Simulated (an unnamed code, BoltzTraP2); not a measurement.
# ZnCdS2: band edges, effective masses and transport, part 2 of 3

How do electrons and holes move in ZnCdS2? Find the band edges, their curvature and the transport coefficients against doping.

unnamed code; DFT PBEsol, scalar-relativistic, plane waves, PAW.

So far, gap on the ground-state mesh (eV): step 2 (a first look on a coarse mesh) 1.29; step 3 (relaxing cell and atoms, k-mesh 8×8×6, smearing width 0.02 eV) 1.38. The relaxed cell has a = 3.927, c = 5.656 Å (conventional setting).

### 4. Tight relaxation

The runs that follow take small differences, which need a base closer to rest than an ordinary relaxation gives.

input.yaml

```yaml
crystal:
  lattice:
    - [3.9270089582, 0.0, 0.0]
    - [0.0, 3.9270089582, 0.0]
    - [0.0, 0.0, 5.6555104247]
  atoms:
    - { symbol: Zn, position: [0.0, 0.0, 0.5] }
    - { symbol: Cd, position: [0.5, 0.5, 0.0] }
    - { symbol: S, position: [0.5, 0.0, 0.2753523338] }
    - { symbol: S, position: [0.0, 0.5, 0.7246476662] }
kpoints:
  mp_grid: { grid: [8, 8, 6] }
hamiltonian:
  xc: pbesol
scf:
  occupations: { method: fixed }
output:
  forces: true
  stress: true
  eigenvalues: true
  write_density: true
  write_potential: true
  elf: true
  volumetric_format: npy
relax:
  adjacent_minimum: "off"
  f_tol: 0.001
  max_steps: 60
  cell: { stress_tol: 0.01 }
```

Run with:

```console
$ dft run input.yaml --threads 2 --pin off --max-ram 5120MiB --backend cpu --events-out ev --progress --plain --runs-dir out
```

Numbers of over 12 decimals in the logs are rounded to 6 here.

What it wrote:

```text
[...]
Crystal: 4 atoms, lattice volume = 87.216 Å³
Basis set: ecut = 420 eV, 1723 PW (Γ), exchange–correlation on 54×54×80 points (8 copies of the dense FFT grid, shifted against one another)
Bands: 27, of which v1, the nominal top of the filled ones, is band 22 counted from 1 (21 counted from 0)
Symmetry: 8 space group operations
[...]
k-points: 60 of 384 (time reversal used)
[...]
SCF iter   1: F=—  HF=-13237.609620 eV  |F-HF|=—  |Δ(HF+E_count)|=         —  Δρ=5.42e-3  dr2=3.28e-2  ethr=1.77e-3  ⟨swp⟩=5.0  Hψ=5866  notcnv=0  defer=175
[...]
SCF iter   7: F=-13237.600240 eV  HF=-13237.600240 eV  |F-HF|=1.51e-7  |Δ(HF+E_count)|=   2.81e-6  Δρ=9.45e-6  dr2=8.47e-8  ethr=2.27e-10  ⟨swp⟩=11.0  Hψ=12922  notcnv=0
SCF 1 converged in 7 iterations: F = -13237.600240 eV  dr2 = 8.47e-8
[...]
relax step   1: F+E_penalty+E_count = -13237.60024007 eV  Δ(F+E_penalty+E_count) = +0.000e0 eV  max|allowed force component| = 1.663e-3 eV/Å  Δτ_max = 0.0000 Å  P = +0.003 GPa  Ω = 87.216 Å³  (7 SCF iters, dr2 threshold 1.00e-7 eV, accepted)
Crystal: 4 atoms, lattice volume = 87.221 Å³
Basis set: ecut = 420 eV, 1715 PW (Γ), exchange–correlation on 54×54×80 points (8 copies of the dense FFT grid, shifted against one another)
[...]
SCF iter   6: F=-13237.600241 eV  HF=-13237.600241 eV  |F-HF|=5.46e-12  |Δ(HF+E_count)|=  3.06e-10  Δρ=1.58e-7  dr2=2.74e-11  ethr=1.00e-12  ⟨swp⟩=8.7  Hψ=9573  notcnv=0
SCF 2 converged in 6 iterations: F = -13237.600241 eV  dr2 = 2.74e-11
relax step   2: F+E_penalty+E_count = -13237.60024082 eV  Δ(F+E_penalty+E_count) = -7.460e-7 eV  max|allowed force component| = 5.238e-5 eV/Å  Δτ_max = 0.0002 Å  P = -0.000 GPa  Ω = 87.221 Å³  energy of the carried Pulay correction = -1.270e-6 eV  (6 SCF iters, dr2 threshold 1.73e-10 eV, accepted)
[...]
SCF iter   1: F=—  HF=-13237.600198 eV  |F-HF|=—  |Δ(HF+E_count)|=         —  Δρ=1.21e-6  dr2=5.83e-10  ethr=1.07e-7  ⟨swp⟩=3.0  Hψ=10290  notcnv=0  defer=180
eigensolver tolerance schedule: the retry pair's looser diagonalisation over-reported the residual by 80831.92 of it (diagonalisation noise at an unbounded share of the residual, at the tolerance the schedule requests for it); recorded, not acted on — ethr = c·dr2/N_el stays at c = 1.0e-1
SCF iter   2: F=—  HF=-13237.600243 eV  |F-HF|=—  |Δ(HF+E_count)|=   4.56e-5  Δρ=8.06e-7  dr2=2.87e-10  ethr=1.33e-12  ⟨swp⟩=3.4  Hψ=4215  notcnv=0  defer=146
[...]
SCF iter   5: F=-13237.600243 eV  HF=-13237.600243 eV  |F-HF|=5.46e-12  |Δ(HF+E_count)|=  5.46e-12  Δρ=3.68e-8  dr2=1.15e-12  ethr=1.00e-12  ⟨swp⟩=9.3  Hψ=9675  notcnv=0
SCF 3 converged in 5 iterations: F = -13237.600243 eV  dr2 = 1.15e-12
relax step   3: F+E_penalty+E_count = -13237.60024326 eV  Δ(F+E_penalty+E_count) = -2.445e-6 eV  max|allowed force component| = 5.330e-5 eV/Å  Δτ_max = 0.0000 Å  P = -0.000 GPa  Ω = 87.221 Å³  stress off target by 6.71e-3 GPa  SCF on the basis re-selected at this cell (its energy is not comparable with the rows above)  (5 SCF iters)
basis re-selected at this cell: Δ(F+E_penalty+E_count) = -2.445e-6 eV, ΔP = -0.000 GPa vs the last step (what re-selecting the basis moved, of the pressure what is left beyond the Pulay correction that the steps carried, after the strain that the cell walked since its last selection, with what the two solves' SCF thresholds leave and, on support functions, any second-order correction that the steps lacked; it is no m [...]
SCF converged after 5 iterations
Free energy (F): -13237.600243 eV
[...]
Internal energy: -13237.600243 eV  (E = F + TS)
E sigma→0 (E₀):  -13237.600243 eV
Fermi energy:    6.637504 eV
[...]
--- Forces (eV/Å), atoms counted from 1 ---
  atom   1  Zn     0.00000000     0.00000000     0.00000000
  atom   2  Cd     0.00000000     0.00000000     0.00000000
  atom   3  S     -0.00000000     0.00000000     0.00005330
  atom   4  S     -0.00000000     0.00000000    -0.00005330
  max |Σ_I F_I| component: 4.60e-17 eV/Å
--- Stress (GPa, compression-positive) ---
        0.002945       0.000000       0.000000
        0.000000       0.002945       0.000000
        0.000000       0.000000      -0.006712
  P = ⅓ Tr σ = -0.0003 GPa (-0.003 kbar)
--- Band table (eV; the first three rows and the last of 60) ---
  k-point 0: bands = [... 18 lower, 4.4507, 6.4600, 6.6375, 6.6375, 8.0140, 10.0342, 10.7263, 12.9898, ... 1 higher]
  k-point 1: bands = [... 18 lower, 4.5649, 5.8873, 6.4654, 6.4654, 8.6494, 10.1289, 10.7868, 12.6665, ... 1 higher]
  k-point 2: bands = [... 18 lower, 4.8703, 4.9601, 6.0524, 6.0524, 9.6927, 10.3961, 10.8797, 11.9772, ... 1 higher]
  k-point 59: bands = [... 18 lower, 3.9438, 4.0021, 4.0021, 4.1491, 12.0007, 12.0007, 12.1038, 12.4862, ... 1 higher]
--- Relaxed structure (2 steps of the walk, 2 accepted, 1 SCFs on fresh bases) ---
[...]
cell:  # Å, volume = 87.2209 Å³
    - [3.927505, 0.0, 0]
    - [0.0, 3.927505, 0.0]
    - [0, 0.0, 5.654410]
  atoms:
    - { symbol: Zn, position: [0, 0.0, 0.5] }
    - { symbol: Cd, position: [0.5, 0.5, 0.0] }
    - { symbol: S, position: [0.5, 0.0, 0.275382] }
    - { symbol: S, position: [0, 0.5, 0.724618] }
```

It took 25 s on 2 threads of Arm Neoverse V2, shared host; peak memory 0.42 GiB.

Little changed from the start: no atom moved by 0.005 Å and no cell edge by 0.1 %.

Numbers from this step:

* pressure: -2.74e-4 GPa
* volume per atom: 21.81 Å³
* gap on the ground-state mesh: 1.377 eV
* direct gap on the ground-state mesh: 1.377 eV

Valence density in the ac plane at fractional y = 0.000, with atoms of Zn and S within 0.2 Å of it. It is the smooth field of the valence electrons, not physical close to the nuclei.

Ten steps, logarithmic in the rise over the least value, from '0' (0 e/Å³) to '9' (37 e/Å³), each cell a mean:
```
00000000000000
00000000000000
00000000000000
00000000000000
00000000000000
00000000000000
11000000000011
43210000000123
76310000000146
98411000001258
97311111111247
54211222221124
22112222222112
01112221222110
00012220222100
00012222221100
00001222221000
00001112110000
00000011100000
00000000000000
```
Columns run along a (3.9 Å), rows up along c (5.7 Å). Atoms in or near the plane, at fractional coordinates: Zn at (0.00, 0.50), S at (0.50, 0.28).

Electrostatic potential energy in the ac plane at fractional y = 0.000, with atoms of Zn and S within 0.2 Å of it. With pseudopotentials it is smooth inside the atoms' cores, unlike the true potential.

Ten even steps from '_' (-32 eV) to '@' (12 eV), each cell a mean:
```
@@@@@@@@@@@@@@@@@@@@@@@@@@@@
@@@@@@@@@@@@@@@@@@@@@@@@@@@@
@@@@@@@@@@@@@@@@@@@@@@@@@@@@
@@@@@@@@@@@@@@@@@@@@@@@@@@@@
@@@@@@@@@@@@@@@@@@@@@@@@@@@@
%%%%@@@@@@@@@@@@@@@@@@@@@@%%
****%%@@@@@@@@@@@@@@@@%%##**
..::++%%@@@@@@@@@@@@@@##==::
____--**%%@@@@@@@@@@%%++::__
____::++%%@@@@@@@@@@%%==..__
____::**%%%%%%%%%%%%%%++..__
..::==##%%**==--==##%%**--..
==++##%%**::______==##%%**++
%%%%%%%%++__..::__..**%%%%%%
@@@@@@%%==__..::__..**%%@@@@
@@@@@@%%**..______--##@@@@@@
@@@@@@@@%%++--::--**%%@@@@@@
@@@@@@@@@@%%######%%@@@@@@@@
@@@@@@@@@@@@@@@@@@@@@@@@@@@@
@@@@@@@@@@@@@@@@@@@@@@@@@@@@
```
Columns run along a (3.9 Å; values clipped at the 3rd and 97th percentile), rows up along c (5.7 Å). Atoms in or near the plane, at fractional coordinates: Zn at (0.00, 0.50), S at (0.50, 0.28).

ELF in the ac plane at fractional y = 0.000, with atoms of Zn and S within 0.2 Å of it. It is the smooth field of the valence electrons, not physical close to the nuclei.

Ten even steps from '0' (0.00) to '9' (0.87), each cell a mean:
```
00000111100000
00000000000000
00000000000000
00000000000000
11000000000011
11110000000111
11111000001111
01211111111211
00121223221210
00022566642100
00124788873200
00137999996310
11269976899521
12489830499731
12589710389742
01578854688731
01368999987520
00247899986410
00024677753100
00012344431000
```
Columns run along a (3.9 Å), rows up along c (5.7 Å). Atoms in or near the plane, at fractional coordinates: Zn at (0.00, 0.50), S at (0.50, 0.28).

### 5. Bands over the whole zone

Transport needs the bands over the whole zone. They are solved at fixed density on 14×14×10 points, with empty bands.

input.yaml

```yaml
crystal:
  lattice:
    - [3.9275049747, 0.0, 0.0]
    - [0.0, 3.9275049747, 0.0]
    - [0.0, 0.0, 5.6544103619]
  atoms:
    - { symbol: Zn, position: [0.0, 0.0, 0.5] }
    - { symbol: Cd, position: [0.5, 0.5, 0.0] }
    - { symbol: S, position: [0.5, 0.0, 0.2753819917] }
    - { symbol: S, position: [0.0, 0.5, 0.7246180083] }
kpoints:
  mp_grid: { grid: [8, 8, 6] }
  band_path:
    path:
      - [[0.0, 0.0, 0.0], [0.0, 0.5, 0.0], [0.5, 0.5, 0.0], [0.0, 0.0, 0.0], [0.0, 0.0, 0.5], [0.0, 0.5, 0.5], [0.5, 0.5, 0.5], [0.0, 0.0, 0.5]]
      - [[0.0, 0.5, 0.0], [0.0, 0.5, 0.5]]
      - [[0.5, 0.5, 0.0], [0.5, 0.5, 0.5]]
    npoints: 8
hamiltonian:
  xc: pbesol
scf:
  occupations: { method: gaussian, width: 0.01 }
  n_extra_bands: 10
output:
  eigenvalues: true
  boltztrap: { nscf_kmesh: [14, 14, 10] }
checkpoint:
  read: start.run
  write: ck
  compress: false
  write_wavefunctions: false
  write_every: 100000
```

What it wrote:

```text
Warning: checkpoint.read: basis.xc_grid differs: saved 2, current 1 (points along each axis for each point of the dense box; where the key is left out runs that use forces, runs that use the stress, dielectric runs by a finite field, finite-displacement phonons, runs of phonons.displacement_patterns under a GGA or a meta-GGA, phonons by method: dfpt, dielectric runs by the response, runs on support functions, runs on [...]
[...]
Crystal: 4 atoms, lattice volume = 87.221 Å³
Basis set: ecut = 420 eV, 1715 PW (Γ)
Bands: 32, of which v1, the nominal top of the filled ones, is band 22 counted from 1 (21 counted from 0)
Symmetry: 8 space group operations
[...]
k-points: 60 of 384 (time reversal used)
[...]
SCF iter   3: F=-13237.600337 eV  HF=-13237.600337 eV  |F-HF|=2.18e-11  |Δ(HF+E_count)|=  4.73e-11  Δρ=4.05e-7  dr2=5.91e-11  ethr=1.00e-12  ⟨swp⟩=1.3  Hψ=4508  notcnv=0
SCF 1 converged in 3 iterations: F = -13237.600337 eV  dr2 = 5.91e-11
[...]
NSCF: frozen V_eff on 75 k-points
[...]
SCF converged after 3 iterations
Free energy (F): -13237.600337 eV
[...]
Internal energy: -13237.600337 eV  (E = F + TS)
E sigma→0 (E₀):  -13237.600337 eV
Fermi energy:    7.325796 eV
[...]
--- Band table (eV; the first three rows and the last of 60) ---
  k-point 0: bands = [... 18 lower, 4.4507, 6.4601, 6.6375, 6.6375, 8.0140, 10.0342, 10.7264, 12.9898, ... 6 higher]
  k-point 1: bands = [... 18 lower, 4.5649, 5.8873, 6.4654, 6.4654, 8.6494, 10.1290, 10.7868, 12.6665, ... 6 higher]
  k-point 2: bands = [... 18 lower, 4.8703, 4.9601, 6.0524, 6.0524, 9.6927, 10.3961, 10.8797, 11.9772, ... 6 higher]
  k-point 59: bands = [... 18 lower, 3.9438, 4.0021, 4.0021, 4.1491, 12.0007, 12.0007, 12.1039, 12.4862, ... 6 higher]
```

Wall time 35 s (2 threads); peak memory 0.52 GiB.

This step gave:

```yaml
free_energy: -13237.6003 eV
```

Electronic bands along the path, in eV, zero at the Fermi level of the run; v1 is the highest filled band, c1 the lowest empty one:

| point | v4 | v3 | v2 | v1 | c1 | c2 | c3 | c4 |
| --- | --- | --- | --- | --- | --- | --- | --- | --- |
| Γ | -2.88 | -0.87 | -0.69 | -0.69 | 0.69 | 2.71 | 3.40 | 5.66 |
| halfway | -2.64 | -2.49 | -1.52 | -0.88 | 2.33 | 3.28 | 4.80 | 5.33 |
| X | -3.33 | -2.91 | -1.82 | -1.35 | 3.50 | 3.95 | 5.16 | 5.32 |
| halfway | -3.14 | -2.82 | -2.79 | -2.28 | 3.40 | 3.51 | 4.13 | 4.46 |
| M | -2.98 | -2.84 | -2.84 | -2.73 | 2.54 | 2.54 | 3.08 | 3.68 |
| halfway | -3.43 | -3.05 | -1.92 | -1.79 | 3.07 | 3.85 | 4.64 | 5.09 |
| Γ | -2.88 | -0.87 | -0.69 | -0.69 | 0.69 | 2.71 | 3.40 | 5.66 |
| halfway | -2.63 | -1.90 | -1.05 | -1.05 | 1.84 | 2.92 | 3.51 | 5.02 |
| Z | -2.18 | -2.18 | -1.60 | -1.60 | 3.11 | 3.12 | 3.85 | 3.92 |
| halfway | -2.01 | -1.89 | -1.77 | -1.45 | 2.76 | 3.17 | 5.27 | 5.36 |
| R | -1.82 | -1.63 | -1.54 | -1.30 | 2.19 | 2.33 | 5.61 | 6.13 |
| halfway | -3.18 | -2.73 | -2.11 | -2.05 | 3.66 | 3.81 | 4.91 | 5.09 |
| A | -3.38 | -3.32 | -3.32 | -3.18 | 4.67 | 4.67 | 4.78 | 5.16 |
| halfway | -3.17 | -2.92 | -1.79 | -1.39 | 3.44 | 4.02 | 5.28 | 5.69 |
| Z | -2.18 | -2.18 | -1.60 | -1.60 | 3.11 | 3.12 | 3.85 | 3.92 |
| jump to X | -3.33 | -2.91 | -1.82 | -1.35 | 3.50 | 3.95 | 5.16 | 5.32 |
| halfway | -2.37 | -2.18 | -1.82 | -1.32 | 2.83 | 3.06 | 5.23 | 5.82 |
| R | -1.82 | -1.63 | -1.54 | -1.30 | 2.19 | 2.33 | 5.61 | 6.13 |
| jump to M | -2.98 | -2.84 | -2.84 | -2.73 | 2.54 | 2.54 | 3.08 | 3.68 |
| halfway | -3.09 | -3.09 | -3.08 | -3.05 | 3.34 | 3.34 | 3.80 | 4.26 |
| A | -3.38 | -3.32 | -3.32 | -3.18 | 4.67 | 4.67 | 4.78 | 5.16 |

On this path the gap is direct, 1.38 eV, with the valence top at Γ and the conduction bottom at Γ.

### 6. Curvature at the band edges

Central differences along 13 directions give the curvature at each extremum. Two step lengths are used, which the caption names.

input.yaml, the sections that differ from step 5:

```yaml
kpoints:
  mp_grid: { grid: [8, 8, 6] }
output:
  eigenvalues: true
  eigenstates:
    kpoints:
      - [0.0, 0.0, 0.0]
      - [0.005000655, 0.0, 0.0]
      - [0.0, 0.005000655, 0.0]
      - [0.0, 0.0, 0.007199419]
      - [0.003535997, 0.003535997, 0.0]
      - [0.003535997, -0.003535997, 0.0]
      - [0.003535997, 0.0, 0.005090758]
      - [0.003535997, 0.0, -0.005090758]
      [... 98 more points cut here ...]
# crystal, hamiltonian, scf, checkpoint: as in step 5
```

What it wrote:

```text
[...]
Crystal: 4 atoms, lattice volume = 87.221 Å³
Basis set: ecut = 420 eV, 1715 PW (Γ)
Bands: 32, of which v1, the nominal top of the filled ones, is band 22 counted from 1 (21 counted from 0)
Symmetry: 8 space group operations
[...]
k-points: 60 of 384 (time reversal used)
[...]
SCF iter   3: F=-13237.600337 eV  HF=-13237.600337 eV  |F-HF|=2.18e-11  |Δ(HF+E_count)|=  4.73e-11  Δρ=4.05e-7  dr2=5.91e-11  ethr=1.00e-12  ⟨swp⟩=1.3  Hψ=4508  notcnv=0
SCF 1 converged in 3 iterations: F = -13237.600337 eV  dr2 = 5.91e-11
[...]
SCF converged after 3 iterations
Free energy (F): -13237.600337 eV
[...]
Internal energy: -13237.600337 eV  (E = F + TS)
E sigma→0 (E₀):  -13237.600337 eV
Fermi energy:    7.325796 eV
[...]
--- Band table (eV; the first three rows and the last of 60) ---
  k-point 0: bands = [... 18 lower, 4.4507, 6.4601, 6.6375, 6.6375, 8.0140, 10.0342, 10.7264, 12.9898, ... 6 higher]
  k-point 1: bands = [... 18 lower, 4.5649, 5.8873, 6.4654, 6.4654, 8.6494, 10.1290, 10.7868, 12.6665, ... 6 higher]
  k-point 2: bands = [... 18 lower, 4.8703, 4.9601, 6.0524, 6.0524, 9.6927, 10.3961, 10.8797, 11.9772, ... 6 higher]
  k-point 59: bands = [... 18 lower, 3.9438, 4.0021, 4.0021, 4.1491, 12.0007, 12.0007, 12.1039, 12.4862, ... 6 higher]
```

Wall time 19 s (2 threads); peak memory 0.42 GiB.

Numbers from this step:

| Item | Value |
| --- | --- |
| gap | 1.377 eV |
| least direct gap at the extrema | 1.377 eV |

Principal masses from central differences at 0.008 and 0.03 1/Å; none where several bands meet, where no mass tensor could be fitted or where the gap at the point is too small for a parabola. Band extrema:

```
      band  point  k1  k2  k3  valleys in the zone  degeneracy  E - E_VBM (eV)  direct gap there (eV)  m1 (m_e)  m2 (m_e)  m3 (m_e)  DOS mass of one valley (m_e)  conductivity mass (m_e)  non-parabolicity (1/eV)
conduction      Γ   0   0   0                    1           1           1.377                  1.377     0.136     0.136     0.149                          0.14                     0.14                        -
   valence      Γ   0   0   0                    1           2               0                  1.377         -         -         -                             -                        -                        -
```

Cartesian directions of the cell. Directional masses, by row:

| band | point | branch from the edge | offset from the edge (eV) | m along 100 (m_e) | m along 010 (m_e) | m along 001 (m_e) | m along 110 (m_e) | m along 101 (m_e) | m along 011 (m_e) | m along 111 (m_e) |
| --- | --- | --- | --- | --- | --- | --- | --- | --- | --- | --- |
| conduction | Γ | 1 | 0 | 0.135 | 0.135 | 0.149 | 0.135 | 0.142 | 0.142 | 0.14 |
| valence | Γ | 1 | 0 | 3.48 | 3.48 | 0.718 | 0.734 | 1.19 | 1.19 | 0.728 |
| valence | Γ | 2 | 0 | 0.126 | 0.126 | 0.718 | 0.145 | 0.215 | 0.215 | 0.198 |

The band alignment (eV, zero at the valence-band maximum):

|  | energy (eV) |
| --- | --- |
| conduction Γ | 1.38 |
| valence Γ | 0.00 |
| valence Γ | 0.00 |

The refined gap is 1.377 eV, within a few meV of the value on the ground-state mesh.

(Continued in part 3 of 3.)

[Launcher and loader lines and one remark on files are left out of these logs.]

[Logs are printed without paths, hosts, clocks, repeated set-up lines and the standing remarks that a program may print on its own settings, such as how far it seeks lower states.]

[Hosts, paths, dates, database ids (printed as entryN), source tags and the programs' standing remarks are cut or masked in the printed files.]
